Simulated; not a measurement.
**TaC: what the settings do to the optical spectrum**

How far do the settings move the optical read-outs of TaC? The cell comes from an older database entry, whose edges can differ from later determinations, mostly by under a per cent.

Calculated with an electronic-structure code; DFT, PBE, plane-wave PAW, default files, scalar-relativistic, independent-particle optical response without local fields.

Most raw output is cut from this account.

The database entry behind the starting cell differs from later determinations by our own check (0.1 to 0.3 % short, probably kX units), so it need not match the best structure at ambient conditions.

### Step 1. Set-up

It takes space group Fm-3m (No. 225, cubic). The conventional cell has a = 4.446 Å, b = 4.446 Å, c = 4.446 Å, α = 90.00°, β = 90.00°, γ = 90.00°. Nearest to Ta lie 6 C at 2.22 Å. Nearest to C lie 6 Ta at 2.22 Å. Farther neighbours are not listed.

As a file:

```cif
data_structure
_symmetry_space_group_name_H-M 'P 1'
_symmetry_Int_Tables_number 1
_cell_length_a 3.1438
_cell_length_b 3.1438
_cell_length_c 3.1438
_cell_angle_alpha 60.000
_cell_angle_beta 60.000
_cell_angle_gamma 60.000
_cell_volume 21.97
loop_
_atom_site_label
_atom_site_type_symbol
_atom_site_fract_x
_atom_site_fract_y
_atom_site_fract_z
_atom_site_occupancy
Ta1 Ta 0.00000 0.00000 0.00000 1
C2 C 0.50000 0.50000 0.50000 1
```

### Step 2. Spectrum

The spectrum is a sum over vertical transitions between filled and empty bands at the fixed density, so many empty bands are needed.

input.yaml

```yaml
crystal:
  lattice:
    - [0.0, 2.223, 2.223]
    - [2.223, 0.0, 2.223]
    - [2.223, 2.223, 0.0]
  atoms:
    - { symbol: Ta, position: [0.0, 0.0, 0.0] }
    - { symbol: C, position: [0.5, 0.5, 0.5] }
kpoints:
  mp_grid: { grid: [11, 11, 11] }
scf:
  occupations: { method: fermi_dirac, width: 0.05 }
hamiltonian:
  xc: pbe
  pseudopotentials: { kind: paw }
output:
  optics:
    e_range: [0, 20]
    de: 0.05
    sigma: 0.15
    drude_damping: 0.03
    nscf_kmesh: { grid: [14, 14, 14] }
    bands: { spectra_wanted_up_to: 20 }
```

On the command line:

```
$ dft run input.yaml --threads 4 --pin off --max-ram 8192MiB --backend cpu --events-out ev --progress --plain --runs-dir out
```

Wall time 4.1 s (4 threads of Intel Xeon Platinum 8559C (Emerald Rapids), shared host); peak memory 0.77 GiB; 14 s of CPU time.

Numbers from this step:

```
main peak of the optical conductivity above 1 eV, first axis : 8.860 eV
Drude plasma energy, first axis                              : 8.307 eV
bands summed                                                 : 23
spectra valid up to                                          : 27.52 eV
program's estimate of the k-sum error in Im epsilon          : 0.45 %
electrons in the f-sum                                       : 15.25
```

The Im ε, any direction has structure finer than the step of the table below, so its rows give means over 0.5 eV, whole bins alone (the curve runs from 0.3 to 20 eV). Peaks (eV: height): 4.75: 18.7, 8.85: 11.5, 11.70: 6.36.

Im ε, any direction against photon energy; means over each step:

photon energy (eV), Im ε, any direction and a bar:
```
      1.0       13.1 ########################
      1.5       10.7 ###################
      2.0        8.7 ###############
      2.5        6.0 ##########
      3.0        6.1 ##########
      3.5        6.9 ############
      4.0        9.1 ################
      4.5       16.3 ##############################
      5.0       16.2 ##############################
      5.5       12.2 ######################
      6.0       10.3 ##################
      6.5        9.2 ################
      7.0       10.1 ##################
      7.5        8.2 ##############
      8.0        6.5 ###########
      8.5        7.4 #############
      9.0        8.9 ################
      9.5        4.3 #######
     10.0        5.4 #########
     10.5        5.0 ########
     11.0        3.8 ######
     11.5        5.0 ########
     12.0        5.5 #########
     12.5        4.5 #######
     13.0        3.3 #####
     13.5        2.7 ####
     14.0        2.1 ##
     14.5        2.1 ##
     15.0        2.0 ##
     15.5        1.3 #
     16.0        0.9 
     16.5        0.9 
     17.0        0.9 
     17.5        1.0 
     18.0        1.3 #
     18.5        1.4 #
     19.0        1.1 
     19.5        1.0
```

### Step 3. Functional LDA

The cell stays as it is, so only the potential changes with the functional.

This step: DFT, LDA, plane-wave PAW, default files, scalar-relativistic, independent-particle optical response without local fields.

input.yaml, as its differences from that of step 2:

```diff
@@ -13,3 +13,3 @@
 hamiltonian:
-  xc: pbe
+  xc: lda
   pseudopotentials: { kind: paw }
```

Wall time 4.2 s (4 threads); peak memory 0.77 GiB; 14 s of CPU time.

Numbers from this step:

```
main peak of the optical conductivity above 1 eV, first axis : 8.750 eV
Drude plasma energy, first axis                              : 8.232 eV
spectra valid up to                                          : 27.57 eV
electrons in the f-sum                                       : 15.23
```

The Im ε has structure finer than the step of the table below, so its rows give means over 1 eV, whole bins alone (the curve runs from 0.3 to 20 eV). Peaks (eV: height): base run 4.8: 18.7, 8.8: 11.5, 11.7: 6.36; functional LDA 4.7: 18.6, 8.8: 12.1, 11.6: 6.41.

The runs together. Im ε against photon energy; means over each step:

| photon energy (eV) | base run | functional LDA |
| --- | --- | --- |
| 1 | 15.8 | 15.9 |
| 2 | 8.40 | 8.60 |
| 3 | 6.15 | 6.41 |
| 4 | 9.92 | 10.9 |
| 5 | 15.9 | 15.8 |
| 6 | 10.4 | 10.4 |
| 7 | 9.64 | 9.65 |
| 8 | 6.67 | 6.69 |
| 9 | 7.58 | 7.45 |
| 10 | 5.08 | 5.16 |
| 11 | 4.11 | 4.09 |
| 12 | 5.48 | 5.34 |
| 13 | 3.42 | 3.39 |
| 14 | 2.19 | 2.32 |
| 15 | 1.89 | 1.79 |
| 16 | 0.986 | 0.962 |
| 17 | 0.919 | 0.936 |
| 18 | 1.27 | 1.22 |
| 19 | 1.13 | 1.14 |

The conductivity's main peak above 1 eV goes from 8.86 to 8.75 eV and the Drude plasma energy along the first axis goes from 8.31 to 8.23 eV, at about the same cost.

### Step 4. Spin-orbit coupling

Does spin-orbit coupling matter here? It needs spinor wave functions, so it costs several times more.

This step: DFT, PBE, plane-wave PAW, default files, with spin-orbit coupling, independent-particle optical response without local fields.

input.yaml, as its differences from that of step 3:

```diff
@@ -13,4 +13,7 @@
 hamiltonian:
-  xc: lda
-  pseudopotentials: { kind: paw }
+  xc: pbe
+  pseudopotentials: { kind: paw_fr }
+magnetization:
+  noncollinear: true
+  spin_orbit: true
 output:
```

Wall time 18 s (4 threads); peak memory 1.7 GiB.

Numbers from this step:

| Item | Value |
| --- | --- |
| main peak of the optical conductivity above 1 eV, first axis | 8.919 eV |
| Drude plasma energy, first axis | 8.270 eV |
| bands summed | 46 |
| spectra valid up to | 27.54 eV |
| program's estimate of the k-sum error in Im epsilon | 0.39 % |
| electrons in the f-sum | 15.24 |

The Im ε has structure finer than the step of the table below, so its rows give means over 0.5 eV, whole bins alone (the curve runs from 0.3 to 20 eV). Peaks (eV: height): base run 4.75: 18.7, 8.85: 11.5, 11.70: 6.36; spin-orbit coupling 4.70: 17.6, 8.90: 10.4.

The runs together. Im ε against photon energy; means over each step:

| photon energy (eV) | base run | spin-orbit coupling |
| --- | --- | --- |
| 1.0 | 13.1 | 12.9 |
| 1.5 | 10.7 | 11.0 |
| 2.0 | 8.70 | 8.75 |
| 2.5 | 6.02 | 6.06 |
| 3.0 | 6.08 | 6.05 |
| 3.5 | 6.90 | 6.87 |
| 4.0 | 9.07 | 9.54 |
| 4.5 | 16.3 | 16.0 |
| 5.0 | 16.2 | 15.4 |
| 5.5 | 12.2 | 12.2 |
| 6.0 | 10.3 | 10.7 |
| 6.5 | 9.16 | 9.21 |
| 7.0 | 10.1 | 9.96 |
| 7.5 | 8.17 | 7.87 |
| 8.0 | 6.46 | 6.97 |
| 8.5 | 7.38 | 6.80 |
| 9.0 | 8.90 | 8.61 |
| 9.5 | 4.30 | 4.84 |
| 10.0 | 5.44 | 5.43 |
| 10.5 | 4.96 | 5.15 |
| 11.0 | 3.80 | 4.06 |
| 11.5 | 5.03 | 4.62 |
| 12.0 | 5.53 | 5.57 |
| 12.5 | 4.54 | 4.52 |
| 13.0 | 3.31 | 3.44 |
| 13.5 | 2.73 | 2.76 |
| 14.0 | 2.06 | 2.00 |
| 14.5 | 2.11 | 2.14 |
| 15.0 | 1.98 | 1.97 |
| 15.5 | 1.34 | 1.34 |
| 16.0 | 0.938 | 0.931 |
| 16.5 | 0.873 | 0.868 |
| 17.0 | 0.906 | 0.926 |
| 17.5 | 1.03 | 1.09 |
| 18.0 | 1.32 | 1.24 |
| 18.5 | 1.38 | 1.38 |
| 19.0 | 1.08 | 1.02 |
| 19.5 | 0.980 | 0.992 |

The conductivity's main peak above 1 eV goes from 8.86 to 8.92 eV and the Drude plasma energy along the first axis goes from 8.31 to 8.27 eV, at 4.2 times the base run's time.

### Step 5. The ladder

Times are for 4 threads of Intel Xeon Platinum 8559C (Emerald Rapids), shared host. The series side by side:

| no. | run | Drude plasma energy, first axis (eV) | main peak of the optical conductivity above 1 eV, first axis (eV) | time | memory (GiB) |
| --- | --- | --- | --- | --- | --- |
| 1 | spectrum | 8.307 | 8.860 | 4.1 s | 0.77 |
| 2 | functional LDA | 8.232 | 8.750 | 4.2 s | 0.77 |
| 3 | spin-orbit coupling | 8.270 | 8.919 | 18 s | 1.7 |

### Step 6. What came out

| Item | Value |
| --- | --- |
| main peak of the optical conductivity above 1 eV, first axis | 8.86 eV |
| Drude plasma energy, first axis | 8.31 eV |

**Reading.** The Drude plasma energy along the first axis changes by under 1 % in “functional LDA” and “spin-orbit coupling”. Along x the bare Drude plasma energy is 8.3 eV; Re ε first rises through zero at 2.62 eV, far lower, because interband transitions screen the carriers. Im ε is 5.8 there, so the loss peak at that energy is weak. In the base run ε includes the program's bounded estimate of what the bands above those summed add. The carriers' damping of 0.03 eV is typed, not computed; at 0.8 eV the carriers give 28 % of Im ε along the first axis; the rest comes from the sum over bands, which at low energy also holds close bands and the noise of the mesh. Spin-orbit coupling is left out of the base run although heavy atoms are present. The Fermi-Dirac width of 0.05 eV acts as an electron temperature of 580 K in the carriers' term.

[Logs are printed without paths, hosts, clocks, repeated set-up lines and the standing remarks that a program may print on its own settings, such as how far it seeks lower states.]

[Hosts, paths, dates, database ids (printed as entryN), source tags and the programs' standing remarks are cut or masked in the printed files.]
